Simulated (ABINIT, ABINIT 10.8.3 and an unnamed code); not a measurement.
# Do two plane-wave codes agree on SiC (P6_3mc)?

Aim: repeat a many-body step on SiC (P6_3mc) in a second program.

Calculated with ABINIT 10.8.3 and the unnamed code; PBE and many-body steps on it, plane waves.

## (1) The starting structure

Symmetry: P6_3mc, No. 186, hexagonal system. Conventional cell: a = 3.074 Å, b = 3.074 Å, c = 5.045 Å, α = 90.00°, β = 90.00°, γ = 120.00°. Nearest to Si lie 4 C at 1.88 to 1.90 Å. Nearest to C lie 4 Si at 1.88 to 1.90 Å. Farther neighbours are not listed.

The cell and positions are those that the Materials Project relaxed with its own functionals (PBE, PBE+U or r2SCAN), kept fixed.

## (2) Empty states on the mesh, 6×6×4 mesh, 552 bands

This step: ABINIT 10.8.3; DFT, PBE, plane waves, norm-conserving pseudopotentials.

The sums over transitions need many empty states on a uniform mesh; this step solves for them.

File run.abi:

```
acell 3*1.0 Angstrom
rprim 
  3.073513928196 0.000000000001 0.000000000000
  -1.536756964099 2.661741140703 0.000000000000
  0.000000000000 0.000000000000 5.045247710000
ntypat 2
znucl 14 6
natom 4
typat 1 1 2 2
xred 
  0.333333333333 0.666666666667 0.499602400000
  0.666666666667 0.333333333333 0.999602400000
  0.333333333333 0.666666666667 0.875397600000
  0.666666666667 0.333333333333 0.375397600000
pp_dirpath "pseudos"
pseudos "Si.upf, C.upf"
ecut 37
ngkpt 6 6 4
nshiftk 1
shiftk 0 0 0
kptopt 1
chksymbreak 0
irdden 1
istwfk *1
nband 552
prtvol 0
optdriver 6
gwr_task "HDIAGO"
paral_kgb 0
occopt 1
indata_prefix "in"
outdata_prefix "out"
tmpdata_prefix "tmp"
```

Started as:

```bash
$ OMP_NUM_THREADS=1 mpirun -n 8 abinit run.abi > log
```

Log:

```text
.Version 10.8.3 of ABINIT. v10.8.2 released Aug 2026.

 Symmetries : space group P6_3 m c (#186); Bravais hP (primitive hexag.)
[... echo of the input left out ...]
== DATASET  1 ==================================================================
-   mpi_nproc: 8, omp_nthreads: 1 (-1 if OMP is not activated)

--- !DatasetInfo
iteration_state: {dtset: 1, }
dimensions: {natom: 4, nkpt: 21, mband: 552, nsppol: 1, nspinor: 1, nspden: 1, mpw: 3015, }
cutoff_energies: {ecut:  37.0, pawecutdg:  -1.0, }
[...]
Indirect band gap semiconductor
 Fundamental gap:     2.275 (eV)
   VBM:     7.012 (eV) at k: [ 0.0000E+00,  0.0000E+00,  0.0000E+00]
   CBM:     9.287 (eV) at k: [ 3.3333E-01,  3.3333E-01,  0.0000E+00]
 Direct gap:         3.985 (eV) at k: [ 5.0000E-01,  0.0000E+00,  0.0000E+00]

== END DATASET(S) ==============================================================
================================================================================

 -outvars: echo values of variables after computation  --------
           etotal      0.0000000000E+00
            nband         552
             nkpt          21
          spgroup         186
 [... the other variables as echoed above ...]

 Calculation completed.
```

Wall time 70 s (8 MPI ranks of Arm Neoverse V1, shared host); peak memory 4.5 GiB.

Numbers from this step:

```yaml
gap: 2.275 eV
k_of_the_valence_top: 0, 0, 0
k_of_the_conduction_bottom: 0.3333, 0.3333, 0
least_direct_gap: 3.985 eV
k_points_computed: 21
lowest_point_of_the_top_converged_band_above_the_valence_top: 296.0338 eV
```

On this mesh the gap is 2.275 eV.

The density comes from a self-consistent run that is not shown.

## (3) Screening, 6×6×4 mesh, 226 bands, screening to 247.6 eV

The RPA dielectric matrix is built and inverted for each q.

This step: RPA screening on PBE, plane waves, norm-conserving pseudopotentials.

run.abi: that of step 2 with these lines changed.

```diff
@@ -22,10 +22,11 @@
 chksymbreak 0
-irdden 1
 istwfk *1
-nband 552
-prtvol 0
-optdriver 6
-gwr_task "HDIAGO"
-paral_kgb 0
 occopt 1
+irdwfk 1
+optdriver 3
+nband 226
+ecuteps 9.1
+inclvkb 2
+awtr 1
+symchi 1
 indata_prefix "in"
```

Log:

```text
.Version 10.8.3 of ABINIT. v10.8.2 released Aug 2026.

 Symmetries : space group P6_3 m c (#186); Bravais hP (primitive hexag.)
[... echo of the input left out ...]
== DATASET  1 ==================================================================
-   mpi_nproc: 8, omp_nthreads: 1 (-1 if OMP is not activated)

--- !DatasetInfo
iteration_state: {dtset: 1, }
dimensions: {natom: 4, nkpt: 21, mband: 226, nsppol: 1, nspinor: 1, nspden: 1, mpw: 3015, }
cutoff_energies: {ecut:  37.0, pawecutdg:  -1.0, }
electrons: {nelect:   1.60000000E+01, charge:   0.00000000E+00, occopt:   1.00000000E+00, tsmear:   1.00000000E-02, }

 SCREENING: Calculation of the susceptibility and dielectric matrices

 Based on a program developped by R.W. Godby, V. Olevano, G. Onida, and L. Reining.
 Incorporated in ABINIT by V. Olevano, G.-M. Rignanese, and M. Torrent.
.Using double precision arithmetic ; gwpc =  8

[... cell and pseudopotentials left out ...]
--------------------------------------------------------------------------------

 ==== K-mesh for the wavefunctions ====
 Number of points in the irreducible wedge :    21
[... list of points left out ...]
 Together with 12 symmetry operations and time-reversal symmetry
 yields   144 points in the full Brillouin Zone.

 ==== Q-mesh for the screening function ====
 Number of points in the irreducible wedge :    21
[... list of points left out ...]
 Together with 12 symmetry operations and time-reversal symmetry
 yields   144 points in the full Brillouin Zone.

 setmesh: FFT mesh size selected  =    24x   24x   40
          total number of points  =        23040

 vcoul_init : cutoff-mode = AUXILIARY_FUNCTION
 q-points for optical limit:   1
     1)      0.000010    0.000020    0.000030

- screening: taking advantage of time-reversal symmetry
- Maximum band index for partially occupied states nbvw = 8
- Remaining bands to be divided among processors   nbcw = 218
- Number of bands treated by each node ~27

 Number of electrons calculated from density =   16.0000; Expected =   16.0000
 average of density, n =  0.057443
 r_s =    1.6078
 omega_plasma =   23.1193 [eV]

 calculating chi0 at frequencies [eV] :
  1    0.000000E+00    0.000000E+00
  2    0.000000E+00    2.311935E+01

--------------------------------------------------------------------------------
  q-point number  1        q = ( 0.000000, 0.000000, 0.000000) [r.l.u.]
--------------------------------------------------------------------------------
[... chi0 elements left out ...]
 For q-point:  0.000010 0.000020 0.000030
  dielectric constant =   6.8555
  dielectric constant without local fields =   7.5087

  Average fulfillment of the sum rule on Im[epsilon] for q-point    1 :     93.88  [%]
[... wings left out ...]
  q-point number  2        q = ( 0.166667, 0.000000, 0.000000) [r.l.u.]
--------------------------------------------------------------------------------
[... chi0 elements left out ...]
  Average fulfillment of the sum rule on Im[epsilon] for q-point    2 :     96.15  [%]

 [... 19 further q-points ...]
```

Elapsed: 4.5 min, on 8 MPI ranks; peak memory 3.2 GiB.

Numbers from this step:

- ε∞ with local fields, on this mesh, along the program's q direction: 6.856
- the same without local fields: 7.509
- plasma frequency: 23.12 eV
- plane waves in the screening matrix: 373

Local fields lower ε∞ by 9 %.

## (4) ABINIT, norm-conserving, Godby-Needs plasmon pole

The self-energy is evaluated for the states that the input lists, and the levels follow from it, in one-shot runs by the linearised quasiparticle equation.

This step: G0W0 on PBE, plane waves, norm-conserving pseudopotentials.

run.abi: that of step 3 with these lines changed.

```diff
@@ -25,8 +25,19 @@
 irdwfk 1
-optdriver 3
+optdriver 4
 nband 226
+gwcalctyp 0
+ecutsigx 37
+symsigma 1
+nkptgw 3
+kptgw 
+  0.0000000000 0.0000000000 0.0000000000
+  0.3333333333 0.3333333333 0.0000000000
+  0.5000000000 0.0000000000 0.0000000000
+bdgw 
+  7 10
+  6 10
+  7 10
 ecuteps 9.1
-inclvkb 2
-awtr 1
-symchi 1
+irdscr 1
+ppmodel 1
 indata_prefix "in"
```

Log:

```text
.Version 10.8.3 of ABINIT. v10.8.2 released Aug 2026.

 Symmetries : space group P6_3 m c (#186); Bravais hP (primitive hexag.)
[... echo of the input left out ...]
== DATASET  1 ==================================================================
-   mpi_nproc: 8, omp_nthreads: 1 (-1 if OMP is not activated)

--- !DatasetInfo
iteration_state: {dtset: 1, }
dimensions: {natom: 4, nkpt: 21, mband: 226, nsppol: 1, nspinor: 1, nspden: 1, mpw: 3015, }
cutoff_energies: {ecut:  37.0, pawecutdg:  -1.0, }
electrons: {nelect:   1.60000000E+01, charge:   0.00000000E+00, occopt:   1.00000000E+00, tsmear:   1.00000000E-02, }

 SIGMA: Calculation of the GW corrections

 Based on a program developped by R.W. Godby, V. Olevano, G. Onida, and L. Reining.
 Incorporated in ABINIT by V. Olevano, G.-M. Rignanese, and M. Torrent.
.Using double precision arithmetic ; gwpc =  8

[... cell and pseudopotentials left out ...]
--------------------------------------------------------------------------------

 ==== K-mesh for the wavefunctions ====
 Number of points in the irreducible wedge :    21
[... list of points left out ...]
 Together with 12 symmetry operations and time-reversal symmetry
 yields   144 points in the full Brillouin Zone.

 ==== Q-mesh for screening function ====
 Number of points in the irreducible wedge :    21
[... list of points left out ...]
 Together with 12 symmetry operations and time-reversal symmetry
 yields   144 points in the full Brillouin Zone.

 vcoul_init : cutoff-mode = AUXILIARY_FUNCTION
 q-points for optical limit:   1
     1)      0.000010    0.000020    0.000030
 setmesh: FFT mesh size selected  =    27x   27x   54
          total number of points  =        39366

 Number of electrons calculated from density =   16.0000; Expected =   16.0000
 average of density, n =  0.057443
 r_s =    1.6078
 omega_plasma =   23.1193 [eV]

 === KS Band Gaps ===
  >>>> For spin  1
   Minimum direct gap =   3.9851 [eV], located at k-point      :   0.5000  0.0000  0.0000
   Fundamental gap    =   2.2753 [eV], Top of valence bands at :   0.0000  0.0000  0.0000
                                       Bottom of conduction at :   0.3333  0.3333  0.0000
 SIGMA fundamental parameters:
 PLASMON POLE MODEL  1
 number of plane-waves for SigmaX                 2973
 number of plane-waves for SigmaC and W            373
 number of plane-waves for wavefunctions          2973
 number of bands                                   226
 number of independent spin polarizations            1
 number of spinorial components                      1
 number of k-points in IBZ                          21
 number of q-points in IBZ                          21
 number of symmetry operations                      12
 number of k-points in BZ                          144
 number of q-points in BZ                          144
 number of frequencies for dSigma/dE                 9
 frequency step for dSigma/dE [eV]                0.25
 number of omega for Sigma on real axis              0
 max omega for Sigma on real axis  [eV]           0.00
 zcut for avoiding poles [eV]                     0.10

 EPSILON^-1 parameters (SCR file):
 dimension of the eps^-1 matrix on file            373
 dimension of the eps^-1 matrix used               373
 number of plane-waves for wavefunctions          2973
 number of bands                                   226
 number of q-points in IBZ                          21
 number of frequencies                               2
 number of real frequencies                          1
 number of imag frequencies                          1

 matrix elements of self-energy operator (all in [eV])

 Perturbative Calculation

--- !SelfEnergy_ee
iteration_state: {dtset: 1, }
kpoint     : [   0.000,    0.000,    0.000, ]
spin       : 1
KS_gap     :    4.820
QP_gap     :    5.720
Delta_QP_KS:    0.900
data: !SigmaeeData |
     Band     E0 <VxcDFT>   SigX SigC(E0)      Z dSigC/dE  Sig(E)    E-E0       E
        7   7.012 -15.027 -17.600   1.840   0.792  -0.263 -15.607  -0.580   6.432
        8   7.012 -15.027 -17.600   1.840   0.792  -0.263 -15.607  -0.580   6.432
        9  11.832 -12.163  -6.994  -4.773   0.806  -0.240 -11.843   0.320  12.152
       10  13.231 -12.779  -7.194  -5.230   0.793  -0.262 -12.498   0.281  13.513

--- !SelfEnergy_ee
iteration_state: {dtset: 1, }
kpoint     : [   0.333,    0.333,    0.000, ]
spin       : 1
KS_gap     :    6.117
QP_gap     :    7.194
Delta_QP_KS:    1.077
data: !SigmaeeData |
     Band     E0 <VxcDFT>   SigX SigC(E0)      Z dSigC/dE  Sig(E)    E-E0       E
        6   2.959 -13.062 -17.039   2.807   0.780  -0.281 -13.975  -0.913   2.045
        7   2.959 -13.062 -17.039   2.807   0.780  -0.281 -13.975  -0.913   2.045
[...]
--- !SelfEnergy_ee
iteration_state: {dtset: 1, }
kpoint     : [   0.500,    0.000,    0.000, ]
spin       : 1
KS_gap     :    3.985
QP_gap     :    4.922
Delta_QP_KS:    0.937
data: !SigmaeeData |
     Band     E0 <VxcDFT>   SigX SigC(E0)      Z dSigC/dE  Sig(E)    E-E0       E
[...]
8   5.813 -14.520 -17.600   2.157   0.789  -0.267 -15.249  -0.729   5.084
        9   9.798 -10.579  -6.048  -4.277   0.821  -0.218 -10.371   0.208  10.006
       10  11.240 -11.760  -6.959  -4.385   0.809  -0.236 -11.423   0.337  11.576

== END DATASET(S) ==============================================================
================================================================================

 -outvars: echo values of variables after computation  --------
           etotal      0.0000000000E+00
            nband         226
             nkpt          21
          spgroup         186
 [... the other variables as echoed above ...]

 Calculation completed.
```

Run time: 77 s. Hardware: 8 MPI ranks; peak memory 3.9 GiB; 10 min of CPU time.

Numbers from this step:

```yaml
g0w0_gap_on_the_points_computed: 3.011 eV
starting_gap_on_the_mesh: 2.275 eV
k_of_the_valence_top: 0, 0, 0
k_of_the_conduction_bottom: 0.3333, 0.3333, 0
z_at_the_valence_top: 0.792
z_at_the_conduction_bottom: 0.824
least_direct_g0w0_gap_on_the_computed_points: 4.922 eV
```

The gap on the mesh goes from 2.28 eV to 3.01 eV, a correction of +0.74 eV.

(Continued in part 2 of 2.)

[Paths, hosts, dates, memory and timing lines, banners, echoed tables and standing remarks are left out of the program output.]

[Logs are printed without paths, hosts, clocks, repeated set-up lines and the standing remarks that a program may print on its own settings, such as how far it seeks lower states.]

[Runs of the session that timed out or met a known fault of the program may be left out.]

[Hosts, paths, dates, database ids (printed as entryN), source tags and the programs' standing remarks are cut or masked in the printed files.]

[G0W0 gaps are taken among the corrected bands and points alone; a level outside them can change the order at an edge.]

[Where the unnamed code stands beside ABINIT at settings called matched, ABINIT's density can come from a denser mesh and the files from another edition; pairs whose starting gaps differed by over 0.03 eV were left out, so agreement reads better than it is.]
